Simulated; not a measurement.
**Predicting a coupling of GdCd from a short series in added charge**

How does one exchange coupling of GdCd follow doping? One row of the series is withheld as a test of the fit.

Main program and level: unnamed code; PBEsol with U = 6 eV on Gd f; plane-wave spin-polarised DFT, collinear, default PAW files, exchange couplings from one run's states.

## 1. The structure

The structure is cubic, space group Pm-3m (No. 221). The conventional cell has a = 3.760 Å, b = 3.760 Å, c = 3.760 Å, α = 90.00°, β = 90.00°, γ = 90.00°. Nearest to Gd lie 8 Cd at 3.26 Å. Nearest to Cd lie 8 Gd at 3.26 Å. Farther neighbours are not listed.

## 2. The reference run

Contents of input.yaml:

```yaml
crystal:
  lattice:
    - [3.75958674, 0.0, 0.0]
    - [0.0, 3.75958674, 0.0]
    - [0.0, 0.0, 3.75958674]
  atoms:
    - { symbol: Gd, position: [0.5, 0.5, 0.5], spin: 7.3 }
    - { symbol: Cd, position: [0.0, 0.0, 0.0] }
magnetization:
  spin_polarized: true
kpoints:
  mp_grid: { grid: [10, 10, 10] }
  band_path:
    path:
      - [0.0, 0.0, 0.0]
      - [0.0, 0.5, 0.0]
      - [0.5, 0.5, 0.0]
      - [0.0, 0.0, 0.0]
      - [0.5, 0.5, 0.5]
      - [0.0, 0.5, 0.0]
      - [0.5, 0.5, 0.5]
    npoints: 11
hamiltonian:
  xc: pbesol
  hubbard:
    sites: [{ species: Gd, l: f, u_eff: 6.0 }]
    projectors: ortho-atomic
scf:
  occupations: { method: fermi_dirac, width: 0.1 }
  lower_state_search: "off"
output:
  write_bands: true
  eigenstates:
    nscf_kmesh: { grid: [10, 10, 10] }
    top_band: c57
    exchange_couplings: { magnetic: [{ species: Gd }] }
checkpoint:
  read: ground.run
```

The run is started by

```console
$ dft run input.yaml --threads 4 --pin off --max-ram 8192MiB --backend cpu --events-out ev --progress --plain --runs-dir out
```

Numbers of over 12 decimals in the logs are rounded to 6 here.

The program printed:

```text
[...]
k-point 0 ↑: bands = [... 15 lower, 4.9557, 4.9752, 4.9954, 4.9954, 4.9954, 6.4913, 12.9807, 12.9807, ... 5 higher]
  k-point 1 ↑: bands = [... 15 lower, 4.9524, 4.9723, 5.0434, 5.0434, 5.0715, 6.6347, 12.9752, 12.9924, ... 5 higher]
  k-point 2 ↑: bands = [... 15 lower, 4.9597, 5.0315, 5.0988, 5.0988, 5.1511, 7.0548, 12.7520, 13.0238, ... 5 higher]
  k-point 55 ↓: bands = [... 15 lower, 11.9325, 13.2070, 16.2148, 16.2148, 16.2148, 16.2866, 16.2866, 16.2866, ... 5 higher]
Occupation matrices written to <dir>
[key lines of the parts left out:]
SCF converged after 2 iterations
Magnetization: 7.7566 μB (22.8783 up, 15.1217 down)
Free energy (F): -17412.612691 eV
Fermi energy:    13.411841 eV
```

Elapsed: 88 s, on 4 threads of Arm Neoverse V1, shared host; peak memory 1.8 GiB.

The state is ferromagnetic, the couplings are taken by the formula for constrained moments, and E = −Σ J_ij e_i·e_j over ordered pairs of unit vectors. The series follows the Gd–Gd pairs at 3.76 Å that are the strongest in this run. The other runs add or remove electrons against a uniform background charge and converge the same order anew.

## 3. The series

| added electrons n (a cell) | J (meV) | mean-field temperature (K) | largest moment (μB) | cheapest rotation on the mesh | gap |
| --- | --- | --- | --- | --- | --- |
| -0.4 | 1.58 | 91.7 | 7.25 | not negative | none |
| -0.2 | ? | ? | ? | ? | ? |
| 0 | 2.848 | 222 | 7.34 | not negative | none |
| +0.2 | 3.275 | 207 | 7.35 | not negative | none |
| +0.4 | 3.424 | 119 | 7.34 | not negative | none |

The cheapest rotation is the lowest energy of a small turn of the moments; a negative one marks a state that is not the lowest by its couplings. Wanted: J at added electrons n = -0.2.

## 4. The fit

J follows the band filling; over a short range a straight line is the first thing to try: |J| = a + b n.

| x = n | y = \|J\| | x − x̄ | y − ȳ | fit |
| --- | --- | --- | --- | --- |
| -0.4 | 1.58 | -0.45 | -1.20 | 1.707 |
| 0 | 2.848 | -0.05 | 0.0663 | 2.662 |
| 0.2 | 3.275 | 0.150 | 0.493 | 3.140 |
| 0.4 | 3.424 | 0.350 | 0.642 | 3.618 |

With x̄ = 0.05 and ȳ = 2.782, least squares gives b = Σ(x − x̄)(y − ȳ)/Σ(x − x̄)² = 2.389 and a = ȳ − b x̄ = 2.662. At x = -0.2 the line gives y = 2.184, so J = 2.18 meV.

## 5. Outcome

| Item | Value |
| --- | --- |
| J predicted by the fit | 2.18 meV |
| J of the withheld run | 2.27 meV |
| mean-field temperature of the withheld run | 171 K |
| largest moment of the withheld run | 7.30 μB |
| its cheapest rotation and gap | not negative, none |

In words: The fit predicts 2.18 meV, and the withheld run gave 2.27 meV: a miss of 3.6 %. The line holds the rows used within 9 % of J, so the simple law is only rough over this range. The size of J changes by 2.4 meV for each added electron a cell. In 1 of the 5 runs the program gave no Tyablikov temperature (unstable interpolation).

What this leaves open: Doping is by a uniform background charge. Couplings of f moments are uncertain: rigid ones can be several times the constrained ones, and both can miss. Temperatures are mean-field values for classical spins, which lie above the model's own transition. Against total energies, these couplings put the other orders at 19 meV («antiferro q=(0,0,1/2) +−», self-consistent 37), 26 meV («antiferro q=(0,1/2,1/2) +−», self-consistent 50) and 46 meV («antiferro q=(1/2,1/2,1/2) +−», self-consistent 76) a magnetic atom above «ferro +» (free energies at a smearing of 0.1 eV; pairs out to 11.3 Å, the last 1 Å of which moves the sums by up to 0.44 meV; q in fractions of the reciprocal vectors of the smallest cell). The cell is a computed entry of a database, at its computed volume; whether it is the phase that this substance takes at low temperature was not checked, so the results belong to this structure alone. Left out of this account: 1 Monte Carlo run that failed a check (kept pairs that miss the full mean field or do not join the spins in all directions, a cold end out of equilibrium, or a doubtful anisotropy). The program's own search for lower states was off in the run that this rests on. The 4f shell is half filled, so it carries no orbital moment to first order.

[Logs and program files are shortened in this print: banners, set-up blocks, solver, clock and traceback lines can be left out without a mark of their own.]

[Logs are printed without paths, hosts, clocks, repeated set-up lines and the standing remarks that a program may print on its own settings, such as how far it seeks lower states.]

[Hosts, paths, dates, database ids (printed as entryN), source tags and the programs' standing remarks are cut or masked in the printed files.]

[Where a cell is said to come from a database of computed structures, the database is the Materials Project.]
